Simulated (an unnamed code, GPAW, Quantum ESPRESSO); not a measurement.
# Ba2BiSb2: valence-band photoemission, part 2 of 8

Aim: the valence spectrum of Ba2BiSb2 from He I to hard X-rays, and which orbitals make each feature.

unnamed code, Quantum ESPRESSO 7.5 and GPAW 26.7.0; DFT, PBE, plane-wave PAW, default files, scalar-relativistic (the session's first sound run).

So far: The structure; Self-consistent run, DOS and bands.

## (2) Self-consistent run, DOS and bands (continued)

Electrostatic potential energy in the bc plane of the conventional cell at fractional x = 0.000, with atoms of Bi and Ba and Sb within 0.2 Å of it. With pseudopotentials it is smooth inside the atoms' cores, unlike the true potential.

Ten even steps from '_' (-37 eV) to '@' (12 eV), each cell a mean:
```
____--%%@@@@@@@@@@@@@@@@@@@@@@@@@@%%**____
..--**%%@@@@@@@@@@%%%%%%@@@@@@@@@@@@%%==..
##%%@@@@@@@@@@@@%%**++**##%%@@@@@@@@@@%%##
@@@@@@@@@@@@@@%%++::..::==##%%@@@@@@@@@@@@
@@@@@@@@@@@@@@##--..____::++%%@@@@@@@@@@@@
@@@@@@@@@@@@%%##--______..++%%@@@@@@@@@@@@
@@@@@@@@@@@@@@%%++::....--**%%@@@@@@@@@@@@
@@@@@@@@@@@@@@@@##**==++##%%@@@@@@@@@@@@@@
@@@@@@@@@@@@@@@@@@%%%%%%@@@@@@@@@@@@@@@@@@
@@@@%%******%%@@@@@@@@@@@@@@%%##****##%%@@
@@%%++==--==++%%@@@@@@@@@@@@**==----==**@@
@@##======--==##@@@@@@@@@@%%++--====--++%%
@@##==--==--==##@@@@@@@@@@%%++--======**%%
@@%%**======**%%@@@@@@@@@@@@##++====++##@@
@@@@@@%%##%%%%@@@@@@@@@@@@@@@@%%####%%@@@@
@@@@@@@@@@@@@@@@%%%%####%%@@@@@@@@@@@@@@@@
@@@@@@@@@@@@@@%%**==----++%%@@@@@@@@@@@@@@
@@@@@@@@@@@@@@##==..__..::**%%@@@@@@@@@@@@
@@@@@@@@@@@@%%**--______..++%%@@@@@@@@@@@@
@@@@@@@@@@@@@@##==..____::**%%@@@@@@@@@@@@
@@@@@@@@@@@@@@%%**==----++##@@@@@@@@@@@@@@
++**%%@@@@@@@@@@%%######%%@@@@@@@@@@@@##++
__..++%%@@@@@@@@@@@@@@@@@@@@@@@@@@@@##::__
____--##@@@@@@@@@@@@@@@@@@@@@@@@@@%%++____
```
Columns run along b (7.7 Å; values clipped at the 3rd and 97th percentile), rows up along c (9.9 Å), edges of the conventional cell, whose origin can differ from the input's. Atoms in or near the plane, at fractional coordinates: Bi at (0.00, 0.00), Ba at (0.50, 0.78), Ba at (0.50, 0.22), Sb at (0.80, 0.50), Sb at (0.20, 0.50).

Valence density in the bc plane of the conventional cell at fractional x = 0.000, with atoms of Bi and Ba and Sb within 0.2 Å of it. It is the smooth field of the valence electrons, not physical close to the nuclei.

Values in e/Å³, 13 rows by 16 columns, each cell a mean:
```
 5  2  0  0  0  0  0  0  0  0  0  0  0  0  1  4
 0  0  0  0  0  0  0  1  1  1  0  0  0  0  0  0
 0  0  0  0  0  0  1  1  1  1  0  0  0  0  0  0
 0  0  0  0  0  0  1  1  1  1  0  0  0  0  0  0
 0  0  0  0  0  0  0  0  0  0  0  0  0  0  0  0
 0  0  2  3  1  0  0  0  0  0  0  1  3  3  1  0
 0  1  7 15  5  1  0  0  0  0  0  2 12 11  2  0
 0  0  1  2  1  0  0  0  0  0  0  1  1  1  0  0
 0  0  0  0  0  0  0  0  0  0  0  0  0  0  0  0
 0  0  0  0  0  0  1  1  1  1  0  0  0  0  0  0
 0  0  0  0  0  0  1  1  1  1  0  0  0  0  0  0
 1  0  0  0  0  0  0  1  1  0  0  0  0  0  0  1
 6  3  0  0  0  0  0  0  0  0  0  0  0  0  1  5
```
Columns run along b (7.7 Å), rows up along c (9.9 Å), edges of the conventional cell, whose origin can differ from the input's. Atoms in or near the plane, at fractional coordinates: Bi at (0.00, 0.00), Ba at (0.50, 0.78), Ba at (0.50, 0.22), Sb at (0.80, 0.50), Sb at (0.20, 0.50).

The spectra weight each projected shell by its atomic cross section (Dirac–Hartree–Slater) and angular factor, for linear light with the analyser at 30° from the polarisation. Broadening, on top of any smearing of the DOS itself: a Gaussian of 0.35 eV and a Lorentzian of 0.2 eV plus 0.05 times the binding energy (full widths), Fermi edge at 20 K. Curves are cut 10 eV under the photon energy, above any shell that the free atom's threshold puts out of reach, or at the lower edge of the window: 11.2 eV at 21.2 eV, 29.9 eV at 100 eV, 29.9 eV at 1486.7 eV, 29.9 eV at 5950 eV and 29.9 eV at 9251.7 eV. A star in tables and legends marks shells that hold the states left over by the projection (1.2 % of the filled ones), a stand-in for orbitals that the files don't project on. Dipole terms alone, which is rough above 3 keV; no background, satellites or final-state effects.

Share of each shell in the spectrum's area (%), by photon energy:

| shell | 21.2 eV | 100 eV | 1486.7 eV | 5950 eV | 9251.7 eV |
| --- | --- | --- | --- | --- | --- |
| Bi 6s | 4.2 | 0.2 | 0.8 | 2.5 | 3.8 |
| Bi 6p | 33.9 | 0.4 | 0.9 | 2.7 | 3.7 |
| Bi 5d | 0.0 | 37.6 | 25.2 | 35.9 | 33.1 |
| Ba 5s | 0.0 | 2.4 | 4.2 | 10.1 | 14.2 |
| Ba 5p | 0.0 | 2.3 | 11.3 | 18.5 | 20.1 |
| Sb 5s | 0.1 | 1.4 | 2.0 | 4.8 | 6.6 |
| Sb 5p | 52.3 | 0.6 | 2.9 | 4.3 | 4.4 |
| Sb 4d | 0.0 | 55.0 | 52.3 | 20.8 | 13.6 |
| Ba 5d* | 9.1 | 0.0 | 0.2 | 0.1 | 0.1 |

At the Fermi level the DOS is 2.31 states/eV a cell.

## (3) With spin–orbit coupling

This step: DFT, PBE, plane-wave PAW, default files, with spin-orbit coupling (unnamed code).

Spin–orbit coupling splits and shifts levels of heavy atoms, so the bands are solved again with spinors.

Input file input.yaml:

```yaml
crystal:
  lattice:
    - [-2.4013, 3.8439, 4.95]
    - [2.4013, -3.8439, 4.95]
    - [2.4013, 3.8439, -4.95]
  atoms:
    - { symbol: Bi, position: [0.0, 0.0, 0.0] }
    - { symbol: Ba, position: [0.27979, 0.77979, 0.5] }
    - { symbol: Ba, position: [0.72021, 0.22021, 0.5] }
    - { symbol: Sb, position: [0.2984, 0.5, 0.7984] }
    - { symbol: Sb, position: [0.7016, 0.5, 0.2016] }
kpoints:
  mp_grid: { grid: [8, 8, 8] }
  band_path:
    path:
      - [[0.0, 0.0, 0.0], [0.5, 0.5, -0.5], [0.308833, 0.691167, -0.308833]]
      - [[-0.308833, 0.308833, 0.308833], [0.0, 0.0, 0.0], [0.400756, -0.400756, 0.400756]]
      - [[0.599244, 0.400756, -0.400756], [0.5, 0.5, -0.5]]
      - [[0.0, 0.0, 0.0], [0.0, 0.5, 0.0], [0.25, 0.25, 0.25], [0.5, 0.0, 0.0], [0.0, 0.0, 0.0]]
    npoints: 10
scf:
  occupations: { method: fermi_dirac, width: 0.05 }
  n_extra_bands: 28
hamiltonian:
  xc: pbe
  pseudopotentials: { kind: paw_fr }
output:
  forces: true
  stress: true
  dos:
    projected: true
    de: 0.05
    e_range: [-36, 12]
    nscf_kmesh: { grid: [14, 14, 14] }
    method: { smearing: { sigma: 0.08, scheme: gaussian } }
  fatbands: true
magnetization:
  noncollinear: true
  spin_orbit: true
```

Started as:

```sh
$ dft run input.yaml --threads 4 --pin off --max-ram 8192MiB --backend cpu --events-out ev --progress --plain --runs-dir out
```

Numbers of over 12 decimals in the logs are rounded to 6 here.

Log:

```text
scf.n_extra_bands = 28 over 65 filled bands (N_el = 65.0): the run solves 93 bands
Engine: dft, aarch64-unknown-linux-gnu
Pseudopotentials: kind: paw_fr
Pseudopotential: Bi, paw_fr, valence charge 15, recommended cutoff 420 eV (normal), Bi.paw#standard-fr
Pseudopotential: Ba, paw_fr, valence charge 10, recommended cutoff 420 eV (normal), Ba.paw#standard-fr
Pseudopotential: Sb, paw_fr, valence charge 15, recommended cutoff 420 eV (normal), Sb.paw#standard-fr
Functional definition: PBE
  parameter kappa = 0.804
  parameter beta = 0.066725
  exchange = pbe_x(kappa = kappa, mu = beta*pi^2/3)
  correlation = pbe_c(beta = beta)
non-collinear run that drives no moment, with spin-orbit: no starting moment large enough to seed its density (crystal.atoms[].spin), no starting occupations that ask for one, no magnetisation constraint and no magnetic field, so the semilocal B_xc is pinned to zero
Crystal: 5 atoms, lattice volume = 182.761 Å³
Basis set: ecut = 420 eV, 3545 PW (Γ), exchange–correlation on 90×90×90 points (8 copies of the dense FFT grid, shifted against one another)
Bands: 93, of which v1, the nominal top of the filled ones, is band 65 counted from 1 (64 counted from 0)
Symmetry: 8 space group operations + 8 with time reversal
Magnetic group: BNS 71.534 (UNI 632), of the structure as read, at distance tolerance 5.7e-5 Å
k-points: 95 of 512
Projection manifold: j_resolved (fully-relativistic pseudo-atomic orbitals)
Non-local potential: Bi, projectors of the file, l = 0: 2, l = 1: 4, l = 2: 4, l = 3: 4
Non-local potential: Ba, projectors of the file, l = 0: 3, l = 1: 4, l = 2: 4, l = 3: 4
Non-local potential: Sb, projectors of the file, l = 0: 2, l = 1: 4, l = 2: 4, l = 3: 4
PAW form: soft (Blöchl's): semilocal exchange-correlation on the pseudo side does not see the compensation charge
PAW one-centre angular grid: Bi, 590 points (default); XC on 96 Gauss nodes
PAW one-centre angular grid: Ba, 194 points (default); XC on 64 Gauss nodes
PAW one-centre angular grid: Sb, 590 points (default); XC on 96 Gauss nodes
Initial density: superposition of atomic densities (chi_scale 0.1, normalization cell, long waves kept (reshape's long-wave potential 0.00 eV rms))
Initial wavefunctions: pseudopotential atomic-orbital guess
Functional: x = pbe(κ = 0.804, μ = 0.219515), c = pbe(β = 0.066725)
SCF iter   1: F=—  HF=-37327.754168 eV  |F-HF|=—  |Δ(HF+E_count)|=         —  Δρ=3.52e-2  dr2=8.54e0  dr2_m=0.00e0 (ungated)  ethr=3.10e-3  |M|=0.00e0 ∫|m|=0.00e0 μB  |m|>n=0.0e0 m-floor=0.0e0 τ_xc=0.0e0  β_m=0.30  ⟨swp⟩=10.4  Hψ=53241  notcnv=0  defer=1117
preconditioner: auto → Kerker (q_TF=auto, 2.296 Å⁻¹)  [metal: Δε(μ)=0.067 eV  Ē_g=6.820 eV  σ=0.050 eV  W_gap=0.30  n_scr=40 (ndim 8)  ℏωp=12.0 eV  f_vac=0.000  D(μ)=2.00/eV (n_scr^D=6)]
spin=Noncollinear: Kerker preconditioning applied to the charge; magnetization (m_x, m_y, m_z) channels mix plain (no charge-response kernel on spin).
SCF iter   2: F=—  HF=-37326.573515 eV  |F-HF|=—  |Δ(HF+E_count)|=    1.18e0  Δρ=2.61e-2  dr2=4.86e0  dr2_m=0.00e0 (ungated)  ethr=3.10e-3  |M|=0.00e0 ∫|m|=0.00e0 μB  |m|>n=0.0e0 m-floor=0.0e0 τ_xc=0.0e0  β_m=0.65  ⟨swp⟩=3.0  Hψ=11848  notcnv=0  defer=1681
SCF iter   3: F=—  HF=-37325.181333 eV  |F-HF|=—  |Δ(HF+E_count)|=    1.39e0  Δρ=4.57e-3  dr2=1.14e-1  dr2_m=0.00e0 (ungated)  ethr=3.10e-3  |M|=0.00e0 ∫|m|=0.00e0 μB  |m|>n=0.0e0 m-floor=0.0e0 τ_xc=0.0e0  β_m=0.77  ⟨swp⟩=5.3  Hψ=20375  notcnv=0  defer=1691
SCF iter   4: F=—  HF=-37325.150504 eV  |F-HF|=—  |Δ(HF+E_count)|=   3.08e-2  Δρ=1.82e-3  dr2=1.11e-2  dr2_m=0.00e0 (ungated)  ethr=1.75e-4  |M|=0.00e0 ∫|m|=0.00e0 μB  |m|>n=0.0e0 m-floor=0.0e0 τ_xc=0.0e0  β_m=0.88  ⟨swp⟩=3.9  Hψ=14836  notcnv=0  defer=1783
SCF iter   5: F=—  HF=-37325.151363 eV  |F-HF|=—  |Δ(HF+E_count)|=   8.59e-4  Δρ=6.13e-4  dr2=1.26e-3  dr2_m=0.00e0 (ungated)  ethr=1.71e-5  |M|=0.00e0 ∫|m|=0.00e0 μB  |m|>n=0.0e0 m-floor=0.0e0 τ_xc=0.0e0  β_m=0.94  ⟨swp⟩=2.2  Hψ=10499  notcnv=0  defer=1783
SCF iter   6: F=—  HF=-37325.151359 eV  |F-HF|=—  |Δ(HF+E_count)|=   4.43e-6  Δρ=1.27e-4  dr2=5.17e-5  dr2_m=0.00e0 (ungated)  ethr=1.94e-6  |M|=0.00e0 ∫|m|=0.00e0 μB  |m|>n=0.0e0 m-floor=0.0e0 τ_xc=0.0e0  β_m=0.96  ⟨swp⟩=2.0  Hψ=13284  notcnv=0  defer=1783
SCF iter   7: F=—  HF=-37325.151332 eV  |F-HF|=—  |Δ(HF+E_count)|=   2.66e-5  Δρ=4.90e-5  dr2=7.44e-6  dr2_m=0.00e0 (ungated)  ethr=7.96e-8  |M|=0.00e0 ∫|m|=0.00e0 μB  |m|>n=0.0e0 m-floor=0.0e0 τ_xc=0.0e0  β_m=0.98  ⟨swp⟩=2.0  Hψ=14201  notcnv=0  defer=1783
SCF iter   8: F=—  HF=-37325.151334 eV  |F-HF|=—  |Δ(HF+E_count)|=   1.80e-6  Δρ=1.57e-5  dr2=6.76e-7  dr2_m=0.00e0 (ungated)  ethr=1.14e-8  |M|=0.00e0 ∫|m|=0.00e0 μB  |m|>n=0.0e0 m-floor=0.0e0 τ_xc=0.0e0  β_m=0.98  ⟨swp⟩=2.9  Hψ=13755  notcnv=0  defer=1783
SCF iter   9: F=-37325.151334 eV  HF=-37325.151334 eV  |F-HF|=1.71e-8  |Δ(HF+E_count)|=  1.46e-10  Δρ=4.84e-6  dr2=8.83e-8  dr2_m=0.00e0 (ungated)  ethr=1.54e-10  |M|=0.00e0 ∫|m|=0.00e0 μB  |m|>n=0.0e0 m-floor=0.0e0 τ_xc=0.0e0  ⟨swp⟩=17.5  Hψ=64690  notcnv=0
SCF 1 converged in 9 iterations: F = -37325.151334 eV  dr2 = 8.83e-8
[...]
NSCF: frozen V_eff on 94 k-points
NSCF: frozen V_eff on 428 k-points
```

Wall time 17 min (4 threads of Arm Neoverse V2, shared host); peak memory 5.9 GiB.

The run was cut off at the time limit after its SCF cycle had converged; no result of it is taken.

(Part 2 of 8 ends here.)

[Logs are printed without paths, hosts, clocks, repeated set-up lines and the standing remarks that a program may print on its own settings, such as how far it seeks lower states.]

[Hosts, paths, dates, database ids (printed as entryN), source tags and the programs' standing remarks are cut or masked in the printed files.]

[Maps of the electrostatic potential energy from the unnamed code leave out the sawtooth potential of an applied field or a dipole correction, so their vacuum need not be flat; work functions include it.]

[Peak lists hold at most the 14 tallest peaks of each spectrum; further lines can be left out.]
